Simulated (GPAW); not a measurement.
**How CaF2 (Fluorite) absorbs and reflects light**

Wanted: where CaF2 (Fluorite) starts to absorb, how strongly, and its refractive index.

Method: DFT, PBE, plane-wave PAW (GPAW data sets), scalar-relativistic, RPA, optical limit, in GPAW 26.7.0.

## 1. The starting structure

It takes space group Fm-3m (No. 225, cubic). The conventional cell has a = 5.462 Å, b = 5.462 Å, c = 5.462 Å, α = 90.00°, β = 90.00°, γ = 90.00°. Nearest to Ca lie 8 F at 2.37 Å. F has 4 Ca at 2.37 Å nearest. Farther neighbours and most contacts between anions are not listed.

Coordinates:

```xyz
3
Lattice="0.0000 2.7310 2.7310 2.7310 0.0000 2.7310 2.7310 2.7310 0.0000" Properties=species:S:1:pos:R:3 pbc="T T T"
Ca    0.0000    0.0000    0.0000
F     4.0965    4.0965    4.0965
F     1.3655    1.3655    1.3655
```

## 2. Bands for the response

At the fixed density, many empty bands are solved on the mesh of the response, since the spectrum sums over them.

This step: DFT, PBE, plane-wave PAW (GPAW data sets), scalar-relativistic, bands at fixed density (GPAW 26.7.0).

Input file nscf.py:

```python
from ase.dft.bandgap import bandgap
from gpaw import GPAW, FermiDirac

calc = GPAW('gs.gpw').fixed_density(kpts={'size': (10, 10, 10), 'gamma': True}, nbands=43, convergence={'bands': 37},
                                    occupations=FermiDirac(0.001), txt='nscf.txt')
print('gap (eV)', bandgap(calc, output=None)[0])
print('direct gap (eV)', bandgap(calc, direct=True, output=None)[0])
print('top band over the Fermi level (eV)', min(calc.get_eigenvalues(kpt=k)[36] for k in range(len(calc.get_ibz_k_points()))) - calc.get_fermi_level())
calc.write('full.gpw', mode='all')
```

Launch:

```
$ OMP_NUM_THREADS=1 python nscf.py
```

Numbers of over 12 decimals in the logs are rounded to 6 here.

What it wrote:

```text
Diagonalizing LCAO Hamiltonian
Converting LCAO to pw mode
convergence criteria:
- Maximum integral of absolute [eigenst]ate change: 4e-08 eV^2 / valence electron
maximum number of iterations: 150

SCF iterations
|iter     |      energy | eigst |  dens |
|iter:   1||             | +3.56 |       |
|iter:   2||             | +2.06 |       |
|iter:   3||             | +1.10 |       |
|iter:   4||             | +0.11 |       |
|iter:   5||             | -0.86 |       |
|iter:   6||             | -1.82 |       |
|iter:   7||             | -2.84 |       |
|iter:   8||             | -3.82 |       |
|iter:   9||             | -4.86 |       |
|iter:  10||             | -5.79 |       |
|iter:  11||             | -6.77 |       |
|iter:  12||             | -7.50c|       |
SCF steps: 12
  __  _  _
 | _ |_)|_||  |
 |__||  | ||/\| - 26.7.0

Versions:
  Python: 3.12.14
  ASE:    3.29.0
  Numpy:  2.5.5
  Scipy:  1.18.1
  Libxc:  7.0.0

Input parameters:
  mode=PW(ecut=550.0),
  convergence={'bands': 37},
  gpts=array([21, 21, 21]),
  kpts=MonkhorstPack(size=(10, 10, 10), gamma=True),
  maxiter=150,
  nbands=43,
  occupations=Occupations(name='fermi-dirac', width=0.001, fixmagmom=False),
  parallel={},
  xc=XC(name='PBE')

--- standard output ---
gap (eV) 7.277998
direct gap (eV) 7.538480
top band over the Fermi level (eV) 34.360297
```

Elapsed: 62 s, on 1 thread of Arm Neoverse V1, shared host; peak memory 0.19 GiB.

Numbers from this step:

```
gap on the k-mesh      : 7.278 eV
direct gap on the mesh : 7.538 eV
```

## 3. Dielectric function, RPA

Transitions between filled and empty bands, summed over the zone, give the optical response, so mesh, band count and broadening shape it.

The induced potential is part of this response.

This step: DFT, PBE, plane-wave PAW (GPAW data sets), scalar-relativistic, RPA, optical limit (GPAW 26.7.0).

Input file df.py:

```python
from gpaw.response.df import DielectricFunction

df = DielectricFunction('full.gpw', frequencies={'type': 'nonlinear', 'domega0': 0.03, 'omega2': 8},
                        ecut=70,
                        eta=0.12,
                        nbands=37,
                        txt='df.txt')
for direction in ['x']:
    df.get_dielectric_function(xc='RPA', direction=direction, filename=f'df_{direction}.csv')
```

Launch:

```
$ OMP_NUM_THREADS=1 python df.py
```

What it wrote:

```text
Using integrator: PointIntegrator
NonLinearFrequencyDescriptor(from 0.000 to 77.231 eV, 516 points)
Nonperiodic BCs:  [False False False]
Using integrator: PointIntegrator
NonLinearFrequencyDescriptor(from 0.000 to 77.231 eV, 516 points)
Nonperiodic BCs:  [False False False]

Calculating chi0 body with:
    Ground state adapter containing:
    Number of spins: 1
    Number of kpoints: 1000
    Number of irreducible kpoints: 47
    Number of completely occupied states: 12
    Number of partially occupied states: 12

    Linear response parametrization:
    q_c: [0.0, 0.0, 0.0]
    Number of frequency points: 516
    Planewave cutoff: 70.0
    Number of bands: 37
    Number of planewaves: 59
    Broadening (eta): 0.12

Integrating chi0 body.

Symmetries of q_c:
    Direct symmetries (Uq -> q): 48
    Indirect symmetries (TUq -> q): 0
In total 48 allowed symmetries.

47 groups of equivalent kpoints. 95.3% reduction.

Integral kind: spectral function

Calculating chi0 optical extensions with:
    Ground state adapter containing:
    Number of spins: 1
    Number of kpoints: 1000
    Number of irreducible kpoints: 47
    Number of completely occupied states: 12
    Number of partially occupied states: 12

    Linear response parametrization:
    Number of frequency points: 516
    Planewave cutoff: 70.0
    Number of bands: 37
    Number of planewaves: 59
    Broadening (eta): 0.12
Integrating chi0 head and wings.

Symmetries of q_c:
    Direct symmetries (Uq -> q): 48
    Indirect symmetries (TUq -> q): 0
In total 48 allowed symmetries.

47 groups of equivalent kpoints. 95.3% reduction.

Integral kind: spectral function wings
```

Elapsed: 11 s, on 1 thread; peak memory 0.28 GiB.

Read-outs, printed or worked out from the files:

```
electronic dielectric constant ε∞, mean over x, y and z (by symmetry where fewer were run) : 2.160
main peak of Im epsilon, first axis                                                        : 10.73 eV
```

Some rows of df_x.csv (energy; Re and Im without local fields; Re and Im with them):

```text
0.000000, 2.294322, -0.000000, 2.159643, -0.000000
0.429336, 2.295743, 0.000796, 2.160938, 0.000726
0.878195, 2.300299, 0.001645, 2.165092, 0.001500
1.347938, 2.308532, 0.002572, 2.172598, 0.002345
1.840057, 2.321170, 0.003609, 2.184124, 0.003292
2.356191, 2.339210, 0.004806, 2.200581, 0.004385
2.898142, 2.364048, 0.006235, 2.223251, 0.005692
3.467895, 2.397709, 0.008010, 2.253992, 0.007317
4.067647, 2.443252, 0.010321, 2.295614, 0.009436
4.699832, 2.505554, 0.013516, 2.352603, 0.012369
5.367152, 2.593027, 0.018299, 2.432705, 0.016768
6.072622, 2.721982, 0.026395, 2.550966, 0.024228
6.819608, 2.931936, 0.044023, 2.743994, 0.040559
7.611886, 3.363501, 0.172179, 3.142686, 0.161672
8.453705, 3.675596, 0.727072, 3.416330, 0.683665
9.349861, 4.874052, 1.305893, 4.454434, 1.146687
10.305790, 2.692400, 4.389646, 2.674871, 4.022380
11.327680, 0.424772, 2.715932, 0.404409, 2.570534
12.422601, -0.354891, 1.595600, -0.340018, 1.644951
13.598673, 0.640388, 0.314350, 0.530053, 0.313070
```

Values under the direct gap are tails of Lorentzian lines. Im ε, E ∥ x against photon energy; read off at these points:

photon energy (eV), Im ε, E ∥ x and a bar:
```
     0.00       0.00 
     0.50       0.00 
     1.00       0.00 
     1.50       0.00 
     2.00       0.00 
     2.50       0.00 
     3.00       0.01 
     3.50       0.01 
     4.00       0.01 
     4.50       0.01 
     5.00       0.01 
     5.50       0.02 
     6.00       0.02 
     6.50       0.03 
     7.00       0.05 
     7.50       0.13 #
     8.00       0.35 ##
     8.50       0.67 #####
     9.00       0.74 #####
     9.50       1.71 ############
    10.00       3.69 ##########################
    10.50       4.18 ##############################
    10.74       4.22 ##############################
    11.00       3.25 #######################
    11.50       2.48 ##################
    12.00       2.06 ###############
    12.50       1.42 ##########
    13.00       0.72 #####
    13.50       0.34 ##
```

Re ε, E ∥ x against photon energy:

```
photon energy (eV)  Re ε, E ∥ x
               0.0         2.16
               0.5         2.16
               1.0         2.17
               1.5         2.18
               2.0         2.19
               2.5         2.21
               3.0         2.23
               3.5         2.26
               4.0         2.29
               4.5         2.33
               5.0         2.39
               5.5         2.45
               6.0         2.54
               6.5         2.65
               7.0         2.81
               7.5         3.07
               8.0         3.17
               8.5         3.38
               9.0         3.86
               9.5         4.77
              10.0         3.79
              10.5         2.04
              11.0        0.356
              11.5        0.434
              12.0        0.346
              12.5       -0.311
              13.0       0.0312
              13.5        0.400
```

Values under the direct gap are tails of Lorentzian lines. The Im ε, E ∥ x by photon energy; read off at these points:

```
photon energy (eV)  without local fields  with local fields
              0.00                     0                  0
              0.50                9.3e-4             8.5e-4
              1.00               0.00188            0.00171
              1.50               0.00288            0.00263
              2.00               0.00397            0.00362
              2.50               0.00517            0.00471
              3.00               0.00653            0.00596
              3.50               0.00812            0.00742
              4.00                0.0100            0.00917
              4.50                0.0124             0.0113
              5.00                0.0154             0.0141
              5.50                0.0195             0.0179
              6.00                0.0253             0.0233
              6.50                0.0345             0.0317
              7.00                0.0522             0.0482
              7.50                 0.135              0.127
              8.00                 0.368              0.349
              8.50                 0.707              0.666
              9.00                 0.814              0.742
              9.50                  1.97               1.71
             10.00                  4.12               3.69
             10.50                  4.49               4.18
             10.74                  4.42               4.22
             11.00                  3.30               3.25
             11.50                  2.62               2.48
             12.00                  2.18               2.06
             12.50                  1.38               1.42
             13.00                 0.703              0.718
             13.50                 0.342              0.344
```

The reflectivity at normal incidence, E ∥ x has structure finer than the step of the table below, so its rows give means over 0.5 eV, whole bins alone (the curve runs from 0 to 14.0 eV). Peaks (eV: height): 10.81: 24.1, 12.42: 24.2.

Table of reflectivity at normal incidence, E ∥ x by photon energy; means over each step:

photon energy (eV), reflectivity at normal incidence, E ∥ x (%) and a bar from the least value:
```
      0.5        3.6 
      1.0        3.6 
      1.5        3.7 
      2.0        3.7 
      2.5        3.8 
      3.0        3.9 
      3.5        4.0 #
      4.0        4.2 #
      4.5        4.4 #
      5.0        4.6 ##
      5.5        4.9 ##
      6.0        5.2 ###
      6.5        5.7 ###
      7.0        6.4 ####
      7.5        7.5 ######
      8.0        8.4 #######
      8.5        9.3 #########
      9.0       11.1 ############
      9.5       15.4 ##################
     10.0       19.3 #########################
     10.5       21.3 ############################
     11.0       22.3 #############################
     11.5       18.7 ########################
     12.0       18.3 #######################
     12.5       22.8 ##############################
     13.0       16.9 #####################
     13.5        6.1 ####
```

Refractive index n and extinction k against photon energy:

```
photon energy (eV)      n        k
               0.0   1.47        0
               0.5   1.47   2.9e-4
               1.0   1.47   5.8e-4
               1.5   1.48   8.9e-4
               2.0   1.48  0.00122
               2.5   1.49  0.00159
               3.0   1.49  0.00200
               3.5   1.50  0.00247
               4.0   1.51  0.00303
               4.5   1.53  0.00371
               5.0   1.54  0.00458
               5.5   1.57  0.00571
               6.0   1.59  0.00730
               6.5   1.63  0.00974
               7.0   1.68   0.0144
               7.5   1.75   0.0361
               8.0   1.78   0.0979
               8.5   1.85    0.180
               9.0   1.97    0.188
               9.5   2.22    0.385
              10.0   2.13    0.866
              10.5   1.83     1.14
              11.0   1.35     1.21
              11.5   1.22     1.02
              12.0   1.10    0.933
              12.5  0.757    0.941
              13.0  0.612    0.586
              13.5  0.681    0.253
```

From ε follow the optical constants at some laser and lamp lines:

```
wavelength (nm)     n      k  R (%)     1/α
           1550  1.47  0.000    3.6  266 µm
            800  1.48  0.001    3.7   69 µm
            633  1.48  0.001    3.7   42 µm
            450  1.49  0.002    3.9   20 µm
            365  1.50  0.002    4.0   12 µm
            308  1.51  0.003    4.2  8.0 µm
            248  1.54  0.005    4.6  4.3 µm
```

Below the direct gap, k and the depth come from the tails of the Lorentzian lines, not from transitions.

## 4. Outcome

```
electronic dielectric constant ε∞, mean over x, y and z (by symmetry where fewer were run) (RPA) : 2.16
main peak of Im epsilon, first axis                                                              : 10.7 eV
```

In words: At this level (PBE, RPA) CaF2 has ε∞ = 2.16 and n = 1.47 at 1550 nm, and Im ε peaks at 10.7 eV. On the mesh the gap is 7.28 eV and the least direct gap 7.54 eV, so on this mesh the band edges lie at different points. Local fields change the static value along x from 2.29 to 2.16 (-6 %). Distinct maxima of Im ε, read by a parabola through the highest points, lie at 10.73 eV (4.2) and 12.11 eV (2.2). Excitons and phonon-assisted transitions are missing; PBE gaps are as a rule too small, which pulls the onset down and ε∞ up. The sum runs over mesh points, so small or evenly spaced maxima can still be ripples of the mesh. In this version of GPAW the matrix elements of the optical limit are incomplete, which can lower ε − 1 by up to a tenth where first-row anions or d states rule, and shift it by more in d metals.

[Machine, clock and banner lines and Python warnings are left out of the logs.]

[Logs are printed without paths, hosts, clocks, repeated set-up lines and the standing remarks that a program may print on its own settings, such as how far it seeks lower states.]

[Hosts, paths, dates, database ids (printed as entryN), source tags and the programs' standing remarks are cut or masked in the printed files.]
